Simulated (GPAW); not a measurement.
# Monolayer T-HfS2, strain -4 %: surface electronic structure, part 2 of 2

Aim: the bands that angle-resolved photoemission would see on monolayer T-HfS2, strain -4 %, and the vacuum level. Spin–orbit coupling is left out of the bands unless a step names it.

GPAW 26.7.0; DFT, PBEsol, PAW datasets of GPAW, plane waves, scalar-relativistic.

So far, gap on the k-mesh (eV): step 2 (relaxing the atoms) 0.688.

## 3. Layer-resolved bands, DOS and potential

The main run: bands along the zone's path, the DOS and the planar potential.

run.py reads:

```python
import json
import numpy as np
from ase import Atoms
from ase.parallel import paropen
from gpaw import GPAW, PW, FermiDirac, Mixer, MixerDif, setup_paths

setup_paths.insert(0, '.')
atoms = Atoms(['S', 'Hf', 'S'],
              cell=[[3.494078, 0.0, 0.0], [-1.747039, 3.02596, 0.0], [0.0, 0.0, 17.858806]],
              scaled_positions=[[0.333334, 0.666668, 0.583692], [-0.0, -0.0, 0.5], [0.666666, 0.333332, 0.416308]],
              pbc=(True, True, True))
params = dict(mode=PW(420),
              xc='PBEsol',
              kpts={'size': (12, 12, 1), 'gamma': True},
              occupations=FermiDirac(0.02),
              nbands=-8,
              maxiter=200,
              txt='gs.txt',
              mixer=Mixer(0.05, 8, 80))
atoms.calc = calc = GPAW(**params)
atoms.get_potential_energy()
ef = calc.get_fermi_level()
nk, ns = len(calc.get_ibz_k_points()), calc.get_number_of_spins()
out = dict(free=atoms.get_potential_energy(force_consistent=True), ef=ef, nel=calc.get_number_of_electrons(), cell=atoms.cell[:], frac=atoms.get_scaled_positions(wrap=False),
           eig=[[calc.get_eigenvalues(k, s) for k in range(nk)] for s in range(ns)], forces=atoms.get_forces(apply_constraint=False))
out['v'] = calc.get_electrostatic_potential().mean(axis=(0, 1))
out['site_potential'] = calc.get_atomic_electrostatic_potentials()
dos = calc.dos(shift_fermi_level=False)
e = ef + np.arange(-30, 12, 0.05)
out['e'], out['dos'] = e - ef, dos.raw_dos(e, width=0.12)
kpts = [[0.333333, 0.333333, 0.0], [0.316667, 0.316667, 0.0], [0.3, 0.3, 0.0], [0.283333, 0.283333, 0.0], ..., [0.35, 0.3, 0.0]]  # list cut here
bands = calc.fixed_density(kpts=kpts, symmetry='off', txt='bands.txt', convergence={'bands': -2})
out['band_e'] = [[bands.get_eigenvalues(k, s) for k in range(len(kpts))] for s in range(ns)]
bands.write('bands.gpw', mode='all')
with paropen('out.json', 'w') as f:
    json.dump(out, f, default=lambda a: a.tolist())
```

Started as:

```console
$ gpaw-setup -f PBEsol S > setup.log
$ gpaw-setup -f PBEsol Hf > setup.log
$ OMP_NUM_THREADS=1 mpirun -n 2 gpaw python run.py > run.log
```

Numbers of over 12 decimals in the logs are rounded to 6 here.

What it wrote:

```text
__  _  _
 | _ |_)|_||  |
 |__||  | ||/\| - 26.7.0

units:  Angstrom and eV
cores:  2
OpenMP: True

Versions:

Paths:
        _gpaw.cpython-312-x86_64-linux-gnu.so

Git-hashes:

OMP_NUM_THREADS: 1

Environment variables:
  GPAW_CPUPY:          False
  GPAW_DEBUG:          False
  GPAW_MPI_BACKEND:    cgpaw
  GPAW_MPI_OPTIONS:    None
  GPAW_NO_C_EXTENSION: False
  GPAW_NO_GPU_MPI:     False
  GPAW_TRACE:          False
  GPAW_USE_GPUS:       False

Input parameters:
  mode=PW(ecut=420.0),
  kpts=MonkhorstPack(size=(12, 12, 1), gamma=True),
  maxiter=200,
  mixer=Pulay(name='pulay', nmaxold=8, beta=0.05, weight=80, sigma=0.015, g_ss=None),
  nbands=-8,
  occupations=Occupations(name='fermi-dirac', width=0.02, fixmagmom=False),
  xc=XC(name='PBEsol')

Diagonalizing LCAO Hamiltonian
Converting LCAO to pw mode

         S

       Hf
            S

Atoms  # Å, Bohr magnetons
|   | symbol |        x |        y |         z |    initial magnetic moments |
|---|--------|----------|----------|-----------|-----------------------------|
| 0 |      S | 0.000000 | 2.017311 | 10.424042 | ( 0.0000,  0.0000,  0.0000) |
| 1 |     Hf | 0.000000 | 0.000000 |  8.929403 | ( 0.0000,  0.0000,  0.0000) |
| 2 |      S | 1.747039 | 1.008649 |  7.434764 | ( 0.0000,  0.0000,  0.0000) |

Unit cell  # Å
| periodic |         x |        y |         z |   lengths |     angles |
|----------|-----------|----------|-----------|-----------|------------|
|      yes |  3.494078 | 0.000000 |  0.000000 |  3.494078 |  90.000000 |
|      yes | -1.747039 | 3.025960 |  0.000000 |  3.494078 |  90.000000 |
|      yes |  0.000000 | 0.000000 | 17.858806 | 17.858806 | 120.000003 |

Number of symmetries: 4
Symmetry operations  # r_c * U_cc + t_c -> r_c
|   | kind |            matrix            |
|---|------|------------------------------|
| 0 |  E   |  1, 0, 0,  0, 1, 0,  0, 0, 1 |
| 1 |  C2  |  1, 0, 0, -1,-1, 0,  0, 0,-1 |
| 2 |  σ   | -1, 0, 0,  1, 1, 0,  0, 0, 1 |
| 3 |  i   | -1, 0, 0,  0,-1, 0,  0, 0,-1 |

BZ-sampling:
  Number of BZ points: 144
  Number of IBZ points: 43

  Monkhorst-Pack size: [12, 12, 1]
  Monkhorst-Pack shift: [0.041667, 0.041667, 0.0]

K-points  # in reciprocal-cell coordinates
|     |                                coordinates |     weight |
|-----|--------------------------------------------|------------|
|   0 | ( -0.00000000,  -0.00000000,   0.00000000) | 0.00694444 |
|   1 | ( -0.00000000,   0.08333333,   0.00000000) | 0.01388889 |
|   2 | ( -0.00000000,   0.16666667,   0.00000000) | 0.01388889 |
|   3 | ( -0.00000000,   0.25000000,   0.00000000) | 0.01388889 |
|   4 | ( -0.00000000,   0.33333333,   0.00000000) | 0.01388889 |
|   5 | ( -0.00000000,   0.41666667,   0.00000000) | 0.01388889 |
|   6 | ( -0.00000000,   0.50000000,   0.00000000) | 0.00694444 |
|   7 | (  0.08333333,  -0.00000000,   0.00000000) | 0.02777778 |
|   8 | (  0.08333333,   0.08333333,   0.00000000) | 0.02777778 |
|   9 | (  0.08333333,   0.16666667,   0.00000000) | 0.02777778 |
| ... |                                            |            |
|  42 | (  0.50000000,   0.50000000,   0.00000000) | 0.01388889 |

Plane wave coefficients: 3716
Cutoff: 420.0 eV

Spin-components: 1 (collinear spins)
Bands:           20
Projectors:      16
Spin-degeneracy: 2
Datatype:        complex128

  Storage: CPU
  Wave functions: 50_760_640 bytes (25_380_320 per core)
  Projectors: 58_374_736 bytes (29_187_368 per core)

Parallelization:
  kpt:    2
  domain: 1
  band:   1

Density:
  Valence electrons: 24.0
  Components: 1
  Grid points: [18 18 90]
  Charge: 0.0  # |e|

Potential:
  Grid points: [18 18 90]

species:
  S:
    name:    Sulfur
    Z:       16.0
    valence: 6
    core:    10
    charge:  0.0  # [|e|]
    compensation charges:
      type: gauss
      rc: 0.24  # [Å]
      lmax: 2
    cutoffs:
      filter: 1.77  # [Å]
      core: 1.66  # [Å]
    projectors
    | kind |    occ | energy [eV] | rcut [Å] |
    |------|--------|-------------|----------|
    |   3s |  2.000 |     -17.192 |    0.974 |
    |   3p |  4.000 |      -6.978 |    0.979 |
    |    s |        |      10.020 |    0.974 |
    |    p |        |      20.234 |    0.979 |
    |    d |        |       0.000 |    0.900 |

    Using partial waves for S as LCAO basis

  Hf:
    name:    Hafnium
    Z:       72.0
    valence: 12
    core:    60
    charge:  0.0  # [|e|]
    compensation charges:
      type: gauss
      rc: 0.41  # [Å]
      lmax: 2
    cutoffs:
      filter: 2.36  # [Å]
      core: 4.02  # [Å]
    projectors
    | kind |    occ | energy [eV] | rcut [Å] |
    |------|--------|-------------|----------|
    |   5s |  2.000 |     -66.855 |    1.397 |
    |   6s |  2.000 |      -5.120 |    1.397 |
    |   5p |  6.000 |     -35.615 |    1.307 |
    |   6p |  0.000 |      -1.375 |    1.307 |
    |   5d |  2.000 |      -2.724 |    1.334 |
    |    d |        |      24.487 |    1.334 |

    Using partial waves for Hf as LCAO basis

Reference energy: -431442.773977  # eV

eigensolver:
  PPCG
  Converge bands: occupied
  niter=2

density mixing:
  Pulay-Mixer
  Linear mixing parameters: 0.05
  Old densities: 8
  Fourier metric: weight=80, sigma=0.015

occupation numbers:
  Fermi-Dirac:
    width: 0.0200  # eV

poisson solver:
  ecut: 3360.0  # eV

xc functional:
  name: PBEsol with 2 nearest neighbor stencil

Initialization done in: 3.420 s

convergence criteria:
- Maximum [total energy] change in last 3 cyles: 0.0005 eV / valence electron
- Maximum integral of absolute [dens]ity change: 0.0001 electrons / valence electron
- Maximum integral of absolute [eigenst]ate change: 4e-08 eV^2 / valence electron
maximum number of iterations: 200

SCF iterations
|iter     |     time |      energy | eigst |  dens |
|---------|----------|-------------|-------|-------|
|iter:   1|          |  -22.120996 | +0.02 |       |
|iter:   2|          |  -21.994554 | -1.53 | -1.05 |
|iter:   3|          |  -21.493770 | -1.38 | -1.10 |
|iter:   4|          |  -21.456626 | -2.22 | -1.41 |
|iter:   5|          |  -21.443322 | -2.21 | -1.52 |
|iter:   6|          |  -21.466407 | -2.48 | -1.73 |
|iter:   7|          |  -21.446520 | -2.74 | -1.91 |
|iter:   8|          |  -21.446531 | -4.04 | -2.75 |
|iter:   9|          |  -21.446198c| -4.15 | -2.80 |
|iter:  10|          |  -21.446207c| -5.07 | -3.45 |
|iter:  11|          |  -21.446203c| -5.67 | -3.58 |
|iter:  12|          |  -21.446203c| -6.11 | -3.99 |
|iter:  13|          |  -21.446203c| -6.68 | -4.43c|
|iter:  14|          |  -21.446203c| -6.99 | -4.50c|
|iter:  15|          |  -21.446203c| -7.49c| -5.19c|

Converged in 15 steps
SCF loop duration: 34.565 s (2.304 s/step)
Energy contributions relative to reference atoms: (reference = -431442.773977)

Energy contributions:
  Kinetic:          27.311894
  Coulomb:         -28.596614
  Zero:             -0.346393
  External:          0.000000
  Xc:              -19.815090
  Entropy:          -0.000000
  Spinorbit:         0.000000
  ----------------------------
  Free energy:     -21.446203
  Extrapolated:    -21.446203

dipole moment: (-6.347994, -10.995048, -0.000071)  # |e|*Ang

Fermi level: -1.681
Eigenvalues  # (at kpt = [-0.000, -0.000, 0.000])
| band index |      eig [eV] | occ [0-2] |
|------------|---------------|-----------|
|          0 |       -63.757 |     2.000 |
|        ... |               |           |
|          4 |       -15.351 |     2.000 |
|          5 |       -13.907 |     2.000 |
|          6 |        -6.734 |     2.000 |
|          7 |        -4.697 |     2.000 |
|          8 |        -4.697 |     2.000 |
|          9 |        -3.404 |     2.000 |
|         10 |        -2.028 |     2.000 |
|         11 |        -2.028 |     2.000 |
|         12 |        -0.123 |     0.000 |
|         13 |        -0.123 |     0.000 |
|         14 |         0.314 |     0.000 |
|         15 |         3.237 |     0.000 |
|         16 |         3.526 |     0.000 |
|         17 |         3.526 |     0.000 |
|         18 |         3.745 |     0.000 |
|         19 |         4.235 |     0.000 |

Gap: 0.700 eV
Transition (v -> c):
  (s=0, k=0, n=11, [-0.00, -0.00, 0.00]) -> (s=0, k=42, n=12, [0.50, 0.50, 0.00])
Direct/indirect transitions are different
Direct gap: 1.787 eV
Transition at: (s=0, k=42, n=11, [0.50, 0.50, 0.00])

Forces  # eV/Ang
|       x |        y |        z |
|---------|----------|----------|
| 0.00000 | -0.00000 |  0.01514 |  # S    0
| 0.00000 |  0.00000 |  0.00000 |  # Hf   1
| 0.00000 |  0.00000 | -0.01514 |  # S    2

Force computation time: 0.155  # s

timing:  # [seconds]
  Total:  77.382  # ━━━━━━━━━━━━━━━━━━━━━━━━━━━━━━━━━━━━━━━━━━━━━━━━━━━━━━━━━
  Init:    2.684  # ━━
  SCF:    34.565  # ━━━━━━━━━━━━━━━━━━━━━━━━━╸
  Forces:  0.155  #

Max RSS: 307.441  # MiB
```

Elapsed: 80 s, on 2 MPI ranks of Intel Xeon at 2.80GHz (Skylake/Cascade Lake), shared host.

Numbers from this step:

```yaml
free_energy: -21.45 eV
fermi_energy: -1.681 eV
gap_on_the_k_mesh: 0.7003 eV
ionisation_potential_upper_face: 6.045 eV
upper_vacuum_level_less_the_lowest_empty_level_kohn_sham_affinity: 5.345 eV
ionisation_potential_lower_face: 6.045 eV
```

A(k,E), total over k along the path and E. Zero: valence-band maximum.

Values in eV⁻¹, 12 rows by 16 columns, each cell a mean:
```
0.13 0.99 1.56 1.30 0.99 0.71 0.23 0.45 0.93 0.74 0.27 1.41 1.72 1.59 0.50 0.10
1.69 0.33 0.12 0.50 0.81 0.14 0.07 0.09 0.35 1.57 1.64 0.48 0.12 0.30 1.39 1.77
0.97 1.64 1.71 1.62 1.68 2.14 1.52 1.75 1.59 0.31 0.07 0.04 0.04 0.05 0.48 0.88
0.04 0.06 0.11 0.24 0.33 0.57 1.25 0.97 0.92 0.91 0.55 0.14 0.11 0.69 0.50 0.04
0.03 0.03 0.04 0.05 0.07 0.18 1.13 0.50 0.10 0.11 0.43 0.83 0.84 0.24 0.04 0.03
0.05 0.06 0.26 0.87 1.33 2.12 0.87 1.73 1.86 1.64 0.96 0.72 0.67 0.12 0.06 0.05
1.02 1.02 1.00 1.27 1.39 0.59 0.90 0.67 0.85 0.40 1.01 1.22 1.26 1.74 1.12 1.01
1.80 2.36 2.42 1.49 1.10 1.57 1.79 1.74 1.25 1.69 1.73 1.84 1.82 1.85 2.43 1.84
2.33 1.35 1.62 1.90 1.52 0.36 0.11 0.15 0.97 1.69 1.30 0.96 0.91 0.95 1.08 2.20
0.42 0.83 0.31 0.09 0.31 0.84 0.86 0.87 0.63 0.15 0.63 0.88 0.70 0.82 0.91 0.50
0.03 0.03 0.03 0.02 0.02 0.03 0.03 0.03 0.02 0.02 0.03 0.08 0.28 0.15 0.05 0.03
0.01 0.01 0.01 0.01 0.01 0.01 0.01 0.01 0.01 0.01 0.01 0.02 0.02 0.02 0.02 0.01
```
Columns: k along the path (Å⁻¹) from 0 to 2.84; rows upwards: E (eV) from -7.35 to 5.06.

A(k,E), top over k along the path and E. Zero: valence-band maximum.

Ten even steps from '0' (0.00 eV⁻¹) to '9' (1.06 eV⁻¹), each cell a mean:
```
000134344431113443100000000000
001011100000000000002210012000
210000021000000000342000000232
332000002200000144200000000013
013543321133334410000000000020
000012344444443200000000001200
000000000000000122200000021000
000000000000000000123333310000
000000000002520000000000000000
000000000169687310000000000000
000003457981016789854444100000
001442144414442310156544753100
975125643000000041000122246579
678995233335653337545776779976
014434421331013311443223322420
874346763000000024444443444478
554442013320001333331000000145
000000000013332000003310023310
000000000000000000000023320000
000000000000000000000000000000
000000000000000000000000000000
000000000000000000000000000000
```
Columns: k along the path (Å⁻¹) from 0 to 2.84; rows upwards: E (eV) from -7.35 to 5.06.

A(k,E), middle over k along the path and E. Zero: valence-band maximum.

Ten even steps from '0' (0.00 eV⁻¹) to '9' (1.87 eV⁻¹), each cell a mean:
```
000232222210001222100035410000
015444300000000000004987898200
430000131000000000475100002774
642000002200000146300000000026
234553221121113520000000000032
000012345567875200000000001200
000000000000000122100000011000
000000000000000000122222200000
000000000000000000000000000000
000000000000000000000000000000
000000001210001111110000000000
000100010001110000011111110000
221001110000000000000000011122
223321011224542222212332233222
001112101221002210121011100100
221123442000000012211100011122
111110012210001232220000000011
000000000012221000001100001100
000000000000000000000011100000
000000000000000000000000000000
000000000000000000000000000000
000000000000000000000000000000
```
Columns: k along the path (Å⁻¹) from 0 to 2.84; rows upwards: E (eV) from -7.35 to 5.06.

Peaks of A(k,E) at the labelled points: for each region the eleven nearest the zero at most, each over 6 % of that point's highest, and the highest may be left out; weight and spread sum the levels within three half widths or 0.3 eV, so near peaks share levels. Peaks of the spectral function, the first 40 of 60 rows:

| point | weight on | E (eV) | A (1/eV) | weight near the peak | rms spread of levels (eV) |
| --- | --- | --- | --- | --- | --- |
| K | total | -4.09 | 5.039 | 3 | 0.099 |
| K | total | -3.89 | 8.488 | 3 | 0.099 |
| K | total | -2.27 | 9.646 | 3 | 0.046 |
| K | total | 2.91 | 4.168 | 1 | 0 |
| K | total | 3.41 | 8.064 | 2 | 0 |
| K | top | -4.09 | 1.655 | 0.938 | 0.101 |
| K | top | -3.89 | 2.573 | 0.938 | 0.101 |
| K | top | -2.27 | 3.014 | 0.995 | 0.048 |
| K | top | 2.91 | 0.473 | 0.109 | 0 |
| K | top | 3.41 | 1.5 | 0.374 | 0 |
| K | middle | -4.09 | 0.649 | 0.477 | 0.09 |
| K | middle | -3.89 | 1.504 | 0.477 | 0.09 |
| K | middle | -2.27 | 2.268 | 0.591 | 0.023 |
| K | middle | 2.91 | 2.41 | 0.584 | 0 |
| K | middle | 3.41 | 3.846 | 0.952 | 0 |
| Γ | total | -4.71 | 3.964 | 1 | 0 |
| Γ | total | -2.67 | 7.97 | 2 | 0 |
| Γ | total | -1.37 | 4.041 | 1 | 0 |
| Γ | total | 0.01 | 7.945 | 2 | 0 |
| Γ | total | 1.91 | 8.108 | 2 | 0 |
| Γ | total | 2.35 | 4.24 | 1 | 0 |
| Γ | top | -4.71 | 1.031 | 0.26 | 0 |
| Γ | top | -2.67 | 1.792 | 0.449 | 0 |
| Γ | top | -1.37 | 1.219 | 0.302 | 0 |
| Γ | top | 0.01 | 3.091 | 0.78 | 0 |
| Γ | top | 1.91 | 0.944 | 0.226 | 0 |
| Γ | top | 2.35 | 1.177 | 0.288 | 0 |
| Γ | middle | -4.71 | 1.563 | 0.395 | 0 |
| Γ | middle | -2.67 | 2.633 | 0.662 | 0 |
| Γ | middle | -1.37 | 0.707 | 0.174 | 0 |
| Γ | middle | 0.01 | 0.408 | 0.1 | 0 |
| Γ | middle | 1.91 | 4.157 | 1.038 | 0 |
| Γ | middle | 2.35 | 0.856 | 0.182 | 0 |
| M | total | -5.29 | 3.999 | 1 | 0 |
| M | total | -3.49 | 4.061 | 1 | 0 |
| M | total | -2.83 | 4.576 | 2 | 0.106 |
| M | total | -2.63 | 4.563 | 2 | 0.106 |
| M | total | -1.65 | 4.11 | 1 | 0 |
| M | total | -1.09 | 4.068 | 1 | 0 |
| M | total | 0.71 | 3.978 | 1 | 0 |

From the valence-band maximum. Planar mean, electrostatic potential against z:

| z (Å) | planar mean, electrostatic potential (eV) |
| --- | --- |
| 0.0 | 6.04 |
| 0.5 | 6.04 |
| 1.0 | 6.04 |
| 1.5 | 6.05 |
| 2.0 | 6.05 |
| 2.5 | 6.05 |
| 3.0 | 6.04 |
| 3.5 | 6.04 |
| 4.0 | 6.04 |
| 4.5 | 6.04 |
| 5.0 | 6.03 |
| 5.5 | 5.96 |
| 6.0 | 5.61 |
| 6.5 | 3.84 |
| 7.0 | -3.85 |
| 7.5 | -14.3 |
| 8.0 | -6.15 |
| 8.5 | -11.6 |
| 9.0 | -18.2 |
| 9.5 | -8.66 |
| 10.0 | -7.66 |
| 10.5 | -13.8 |
| 11.0 | -0.581 |
| 11.5 | 4.65 |
| 12.0 | 5.77 |
| 12.5 | 5.99 |
| 13.0 | 6.03 |
| 13.5 | 6.04 |
| 14.0 | 6.04 |
| 14.5 | 6.04 |
| 15.0 | 6.05 |
| 15.5 | 6.05 |
| 16.0 | 6.05 |
| 16.5 | 6.05 |
| 17.0 | 6.04 |
| 17.5 | 6.04 |

The DOS has structure finer than the step of the table below, so its rows give means over 1 eV, whole bins alone (the curve runs from -14.6 to 5.45 eV). Peaks (eV: height): -11.8: 6.56, -3.6: 5.09, -2.5: 7.33, -1.6: 4.01, 3.5: 2.54, 4.0: 3.15, 4.5: 3.32.

DOS against E, zero at the valence-band maximum; means over each step:

| E (eV) | DOS (states/eV/cell) |
| --- | --- |
| -14 | 9.8e-4 |
| -13 | 0.517 |
| -12 | 3.20 |
| -11 | 0.279 |
| -10 | 0 |
| -9 | 0 |
| -8 | 0 |
| -7 | 0 |
| -6 | 1.0e-3 |
| -5 | 0.916 |
| -4 | 2.70 |
| -3 | 3.31 |
| -2 | 2.72 |
| -1 | 2.22 |
| 0 | 0.137 |
| 1 | 0.757 |
| 2 | 1.47 |
| 3 | 1.55 |
| 4 | 1.82 |

Electrostatic potential energy averaged over the atom's compensation charge by atom:

| atom | electrostatic potential energy averaged over the atom's compensation charge (eV) |
| --- | --- |
| S1 | -188 |
| Hf2 | -96 |
| S3 | -188 |

States with weight above 0.08 nearest the zero at K of the zone, within the window kept, -5.3 to 5.2 eV (levels that the program groups as degenerate share a row):

| E (eV) | weight, total | weight, top | weight, middle |
| --- | --- | --- | --- |
| -4.10 | 1.00 | 0.34 | 0.11 |
| -3.89 | 2.00 | 0.60 | 0.36 |
| -2.28 | 2.00 | 0.58 | 0.56 |
| -2.18 | 1.00 | 0.41 | 0.03 |
| 2.90 | 1.00 | 0.11 | 0.58 |
| 3.40 | 2.00 | 0.37 | 0.95 |

States with weight above 0.08 nearest the zero at Γ of the zone, within the window kept, -5.3 to 5.2 eV (levels that the program groups as degenerate share a row):

| E (eV) | weight, total | weight, top | weight, middle |
| --- | --- | --- | --- |
| -4.71 | 1.00 | 0.26 | 0.40 |
| -2.67 | 2.00 | 0.45 | 0.66 |
| -1.38 | 1.00 | 0.30 | 0.17 |
| 0.00 | 2.00 | 0.78 | 0.10 |
| 1.91 | 2.00 | 0.23 | 1.04 |
| 2.34 | 1.00 | 0.29 | 0.18 |

States with weight above 0.08 nearest the zero at M of the zone, within the window kept, -5.3 to 5.2 eV (levels that the program groups as degenerate share a row):

| E (eV) | weight, total | weight, top | weight, middle |
| --- | --- | --- | --- |
| -5.29 | 1.00 | 0.28 | 0.22 |
| -3.49 | 1.00 | 0.37 | 0.11 |
| -2.84 | 1.00 | 0.29 | 0.29 |
| -2.63 | 1.00 | 0.29 | 0.17 |
| -1.66 | 1.00 | 0.31 | 0.21 |
| -1.09 | 1.00 | 0.37 | 0.09 |
| 0.70 | 1.00 | 0.24 | 0.30 |
| 4.38 | 1.00 | 0.03 | 0.81 |
| 4.66 | 1.00 | 0.05 | 0.72 |

The largest force component on a free atom is 0.015 eV/Å, so the atoms are at rest for these settings too.

## 4. Outcome

```yaml
ionisation_potential: 6.04 eV
electron_affinity_kohn_sham: 5.34 eV
```

What this shows: The valence top of monolayer T-HfS2, strain -4 % lies 6.04 eV below the vacuum and the lowest empty level 5.34 eV. The gap on the path is indirect, from Γ to M. The structure comes from a computed Materials Project entry, not from a measurement. The strain counts from the parent's lattice, not from this functional's own. Spin–orbit coupling is left out, which matters for the heavy atoms here. The affinity uses the Kohn–Sham gap, which is too small, so the true affinity is lower and the true ionisation potential usually higher.

[Logs are printed without paths, hosts, clocks, repeated set-up lines and the standing remarks that a program may print on its own settings, such as how far it seeks lower states.]

[Hosts, paths, dates, database ids (printed as entryN), source tags and the programs' standing remarks are cut or masked in the printed files.]

[Maps of the electrostatic potential energy from the unnamed code leave out the sawtooth potential of an applied field or a dipole correction, so their vacuum need not be flat; work functions include it.]
